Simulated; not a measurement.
# Quasiparticle gap of HfNCl (layers cut from the bulk crystal), part 2 of 2

Aim: the quasiparticle gap of HfNCl (layers cut from the bulk crystal), starting from HSE06.

HSE06, then G0W0 on it, plane waves, PAW. Known limits of the many-body steps: not at the basis limit; coarse mesh for a sheet; no spin-orbit coupling.

So far. Step 2 (The starting point: HSE06): The gap is indirect, with the least direct gap 0.27 eV higher.

In doubt: masses and optical values from hybrid runs of this build are listed as unsure, which bears on the screening that GW takes from such a start.

## (3) One-shot GW

Now the one-shot GW correction: screening in the RPA, then the self-energy of the levels asked for. This step takes PAW set soft_1 files.

This step: G0W0 on HSE06, plane waves, PAW; PAW set soft_1.

Contents of input.yaml:

```yaml
crystal:
  lattice:
    - [3.5745666342, 0.0, 0.0]
    - [-1.7872833171, 3.0956655128, 0.0]
    - [0.0, 0.0, 35.7]
  atoms:
    - { symbol: Cl, position: [0.6085988833, 0.3914011167, 0.4126051116] }
    - { symbol: Hf, position: [0.9419322167, 0.0580677833, 0.4633982481] }
    - { symbol: "N", position: [0.27526555, 0.72473445, 0.4759285467] }
    - { symbol: "N", position: [0.9419322167, 0.0580677833, 0.5240714533] }
    - { symbol: Hf, position: [0.27526555, 0.72473445, 0.5366017519] }
    - { symbol: Cl, position: [0.6085988833, 0.3914011167, 0.5873948884] }
  periodic: [true, true, false]
kpoints:
  mp_grid: { grid: [6, 6, 1] }
hamiltonian:
  xc: hse06
  pseudopotentials: { kind: paw, paw: { folder: soft_1 } }
scf:
  occupations: { method: fixed }
gw:
  n_empty_bands: 218
  ecut_chi: 39.0
  qp_bands: [v2, c2]
  qp_kpoints: band_edges
  screening: { model: contour_deformation }
```

Command:

```console
dft run input.yaml --threads 4 --pin off --max-ram 17510MiB --backend cpu --events-out ev --progress --plain --runs-dir out
```

Numbers of over 12 decimals in the logs are rounded to 6 here.

Output:

```text
[...]
Crystal: 6 atoms, lattice volume = 395.044 Å³
Basis set: ecut = 420 eV, 7613 PW (Γ)
Bands: 46, of which v1, the nominal top of the filled ones, is band 38 counted from 1 (37 counted from 0)
Symmetry: 12 space group operations
[...]
k-points: 7 of 36
[...]
SCF iter   8: F=-34382.339293 eV  HF=-34382.339482 eV  |F-HF|=1.89e-4  |Δ(HF+E_count)|=   2.68e-4  Δρ=1.73e-4  dr2=2.19e-4  ethr=1.87e-6  ⟨swp⟩=3.0  Hψ=744  notcnv=0
SCF 1 stopped early in 8 iterations: F = -34382.339293 eV  dr2 = 2.19e-4
[...]
Frozen-core exchange: fock
SCF iter   1: F=—  HF=-34384.580109 eV  |F-HF|=—  |Δ(HF+E_count)|=         —  Δρ=3.93e-3  dr2=6.45e-2  ethr=2.88e-6  ⟨swp⟩=11.0  Hψ=1839  notcnv=0
[...]
SCF iter   7: F=-34384.504620 eV  HF=-34384.504621 eV  |F-HF|=7.17e-7  |Δ(HF+E_count)|=   3.68e-5  Δρ=1.13e-5  dr2=2.41e-6  ethr=1.07e-8  ⟨swp⟩=4.3  Hψ=1130  notcnv=0
SCF 2 stopped early in 7 iterations: F = -34384.504620 eV  dr2 = 2.41e-6
[...]
hybrid outer 1: dexx = +3.254e-2 eV, tail = 1.74e-3 eV
[...]
Frozen-core exchange: fock
SCF iter   1: F=—  HF=-34384.503736 eV  |F-HF|=—  |Δ(HF+E_count)|=         —  Δρ=4.77e-5  dr2=6.70e-6  ethr=1.14e-5  ⟨swp⟩=2.0  Hψ=714  notcnv=0
[...]
SCF iter   4: F=-34384.503743 eV  HF=-34384.503743 eV  |F-HF|=5.11e-8  |Δ(HF+E_count)|=   5.75e-7  Δρ=3.56e-6  dr2=5.55e-8  ethr=1.35e-10  ⟨swp⟩=6.0  Hψ=1105  notcnv=0  defer=2
SCF 3 converged in 4 iterations: F = -34384.503743 eV  dr2 = 5.55e-8
[...]
NSCF: frozen V_eff on 7 k-points
Exchange-term sweep: 0 of 7 (spin, k) points
Exchange-term sweep: 1 of 7 (spin, k) points
Exchange-term sweep: 2 of 7 (spin, k) points
Exchange-term sweep: 3 of 7 (spin, k) points
Exchange-term sweep: 4 of 7 (spin, k) points
Exchange-term sweep: 5 of 7 (spin, k) points
Exchange-term sweep: 6 of 7 (spin, k) points
Exchange-term sweep: 7 of 7 (spin, k) points
G₀W₀ screening: q 1/7
[... further progress lines ...]
[...]
Free energy (F): -34384.503743 eV
Frozen-core exchange: fock
[...]
Internal energy: -34384.503743 eV  (E = F + TS)
E sigma→0 (E₀):  -34384.503743 eV
Fermi energy:    -7.437023 eV
[...]
--- Band table (eV; the first three rows and the last of 7) ---
  k-point 0: bands = [... 34 lower, -8.9284, -8.8985, -8.8985, -7.4370, -2.7100, -2.7100, -2.4426]
  k-point 1: bands = [... 34 lower, -9.2987, -9.2888, -8.9214, -7.6108, -2.5886, -2.5338, -2.0268]
  k-point 2: bands = [... 34 lower, -9.5987, -9.1019, -8.7067, -8.0366, -2.2318, -2.1498, -1.5917]
  k-point 6: bands = [... 34 lower, -9.8979, -8.9084, -8.9084, -7.7026, -4.0589, -2.7176, -0.7910]
  the weakly bound empty levels are not read free of the cell's end (exact_exchange)
  guard bands above this table: 5 of the run's 46 bands. The solve was not asked for them (output.publish_guard_bands: true or output.eigenvalues: true publishes all)
--- G₀W₀: contour deformation, 6 samples at zero and on the imaginary axis and 2 off it, 36 q-points, 218 empty bands' worth ---
  eigenvalues of the whole cell's RPA ε∞ on this k-mesh (on a slab, of 1 + 4πα/V) = 1.1832, 1.9047, 1.9047; static W/v taken at q = 0 is 0.659909
  bands read: the sum over 256 bands ends inside a degenerate multiplet in 1 slot, whose members it reads at an even weight; the widest, k=0: bands 256 to 257 (counted from 1) at 1/2 each
  gw.qp_kpoints: band_edges: 6 of 7 stored k-points solved, in 1 pass; an edge of the gap read off the rows below is read off those points alone
    valence top: of the k-points left out ik 4 came nearest to being solved in a further pass, in band 38 (counted from 1, as in the quasiparticle table): it holds the edge there only if its correction is more favourable than any solved in that band by at least 0.365 eV; those differ by 0.181 eV
    conduction bottom: of the k-points left out ik 4 came nearest to being solved in a further pass, in band 39 (counted from 1, as in the quasiparticle table): it holds the edge there only if its correction is more favourable than any solved in that band by at least 1.467 eV; those differ by 0.058 eV
    ik  band        ε_KS         Σx   Σc(E_QP)       V_xc       Z   E_QP_lin       E_QP  E_QP is
     0    37     -8.8985   -21.7237     2.8633   -18.6319  0.8156    -9.1275    -9.1270  root
     0    38     -7.4370   -21.0829     2.7380   -18.6323  0.8150    -7.1502    -7.1495  root
     0    39     -2.7100   -10.6481    -3.9484   -15.6935  0.8320    -1.6014    -1.6131  root
     0    40     -2.7100   -10.6481    -3.9484   -15.6935  0.8320    -1.6014    -1.6131  root
     1    37     -8.9214   -21.5972     2.8899   -18.5852  0.8132    -9.0436    -9.0434  root
     1    38     -7.6108   -21.2951     2.7720   -18.7760  0.8140    -7.3584    -7.3579  root
     1    39     -2.5886   -10.5056    -3.6927   -15.2822  0.8346    -1.4938    -1.5047  root
     1    40     -2.5338   -11.0284    -3.8987   -16.0497  0.8307    -1.3989    -1.4113  root
     2    37     -8.7067   -21.8936     3.0627   -19.0934  0.8072    -8.4448    -8.4442  root
     2    38     -8.0366   -21.4509     2.9253   -18.7712  0.8107    -7.7915    -7.7910  root
     2    39     -2.2318   -10.6951    -3.5970   -15.4223  0.8306    -1.0893    -1.1016  root
     2    40     -2.1498   -11.4399    -3.9162   -16.5128  0.8274    -0.9790    -0.9930  root
     3    37     -8.1965   -22.3903     3.1347   -19.6857  0.8079    -7.7680    -7.7664  root
     3    38     -8.0807   -21.7796     3.0569   -19.0206  0.8089    -7.7835    -7.7827  root
     3    39     -2.7290   -10.1419    -3.5257   -14.7401  0.8338    -1.6463    -1.6565  root
     3    40     -1.8423   -11.5546    -4.0715   -16.7848  0.8227    -0.6682    -0.6836  root
     5    37     -8.4123   -21.6403     3.0465   -18.8704  0.8073    -8.1363    -8.1356  root
     5    38     -7.9833   -22.2131     3.0925   -19.5041  0.8098    -7.6011    -7.5999  root
     5    39     -3.3186   -10.9300    -3.3956   -15.4363  0.8351    -2.1976    -2.2079  root
     5    40     -2.1043   -10.9492    -3.7964   -15.8509  0.8294    -0.9865    -0.9990  root
     6    37     -8.9084   -21.5873     3.1314   -18.6829  0.8033    -8.6820    -8.6815  root
     6    38     -7.7026   -22.3239     3.1126   -19.6381  0.8116    -7.2772    -7.2757  root
     6    39     -4.0589   -11.2000    -3.1658   -15.4655  0.8388    -2.9501    -2.9592  root
     6    40     -2.7176   -10.7416    -3.7441   -15.5568  0.8338    -1.6357    -1.6465  root
```

It took 5.9 min on 4 threads of Arm Neoverse V2, shared host; peak memory 9.4 GiB.

Numbers from this step:

* bands summed: 256
* plane waves in the screening matrix: 211
* q-points in the mesh: 36
* G0W0 gap on the mesh: 4.190 eV
* k of the valence top: 0, 0, 0
* k of the conduction bottom: 0.3333, 0.3333, 0
* starting gap on the mesh: 3.378 eV
* Z at the valence top: 0.8150
* Z at the conduction bottom: 0.8388
* least direct G0W0 gap on the computed points: 4.317 eV

The gap on the mesh goes from 3.38 eV to 4.19 eV, a correction of +0.81 eV. Between the two edge states, bare exchange in place of the xc potential would open the gap by 6.72 eV, and correlation takes back 5.90 eV.

Limits: finite bands, cutoff and mesh; coarse mesh for a sheet; no spin-orbit coupling. v1 is the top filled band, c1 the lowest empty one. Levels before and after the correction, in eV, zero at the valence-band top of each column:

|  | conduction bottom | valence top |
| --- | --- | --- |
| HSE06 | 3.38 | 0.00 |
| G0W0 | 4.19 | 0.00 |

|  | level | occupation | energy (eV) |
| --- | --- | --- | --- |
| HSE06 | Γ v2 | 2 | -1.461 |
| HSE06 | Γ v1 | 2 | 0.000 |
| HSE06 | Γ c1-c2 | 0 | 4.727 |
| HSE06 | (0.333 0.333 0) v2 | 2 | -1.471 |
| HSE06 | (0.333 0.333 0) v1 | 2 | -0.266 |
| HSE06 | (0.333 0.333 0) c1 | 0 | 3.378 |
| HSE06 | (0.333 0.333 0) c2 | 0 | 4.719 |
| G0W0 | Γ v2 | 2 | -1.977 |
| G0W0 | Γ v1 | 2 | 0.000 |
| G0W0 | Γ c1-c2 | 0 | 5.536 |
| G0W0 | (0.333 0.333 0) v2 | 2 | -1.532 |
| G0W0 | (0.333 0.333 0) v1 | 2 | -0.126 |
| G0W0 | (0.333 0.333 0) c1 | 0 | 4.190 |
| G0W0 | (0.333 0.333 0) c2 | 0 | 5.503 |

How the two edges are built up, in eV (the quasiparticle level is the starting level plus Σx plus Σc less Vxc):

| run | edge | start | Σx | Σc | Vxc | Z | QP |
| --- | --- | --- | --- | --- | --- | --- | --- |
| G0W0 | valence top | -7.44 | -21.08 | 2.74 | -18.63 | 0.81 | -7.15 |
| G0W0 | conduction bottom | -4.06 | -11.20 | -3.17 | -15.47 | 0.84 | -2.96 |

For a hybrid start, Vxc holds its share of exact exchange.

## (4) Results

```json
{"HSE06 gap": "3.38 eV, indirect", "G0W0 gap on the mesh": "4.19 eV, from k = Γ to k = (0.333, 0.333, 0.000)", "GW settings": "6×6×1 mesh, 218 empty bands, screening to 39 eV, PAW set soft_1 files", "known limits": "not at the basis limit; coarse mesh for a sheet; no spin-orbit coupling"}
```

The correction moves the gap on the mesh from 3.38 eV to 4.19 eV (+0.81 eV): the valence edge shifts by +0.29 eV and the conduction edge by +1.10 eV on the run's own scale; in a sheet such absolute shifts are far from their band limit. Z is 0.81 and 0.84 at the edges, as usual for well-defined quasiparticles. The GW step took 5.9 min, about 3.2 times the 1.9 min of the HSE06 step. Bands and cutoff are finite, so the gap is not at the basis limit. The miss can reach some tenths of an eV and take either sign; the mesh is an error of its own. Mesh or cutoff lie under what a gap needs, so these runs test behaviour and cost; their gaps are not to be quoted. The mesh in the plane is coarse for a sheet; gap and any exciton binding can still move on denser ones. The many-body steps are scalar-relativistic: spin-orbit coupling is not in them.

[Paths, hosts, dates, memory and timing lines, banners, echoed tables and standing remarks are left out of the program output.]

[Logs are printed without paths, hosts, clocks, repeated set-up lines and the standing remarks that a program may print on its own settings, such as how far it seeks lower states.]

[Runs of the session that timed out or met a known fault of the program may be left out.]

[Cells called generated may have been cut or substituted from an entry of the Crystallography Open Database or the Materials Project.]

[Hosts, paths, dates, database ids (printed as entryN), source tags and the programs' standing remarks are cut or masked in the printed files.]
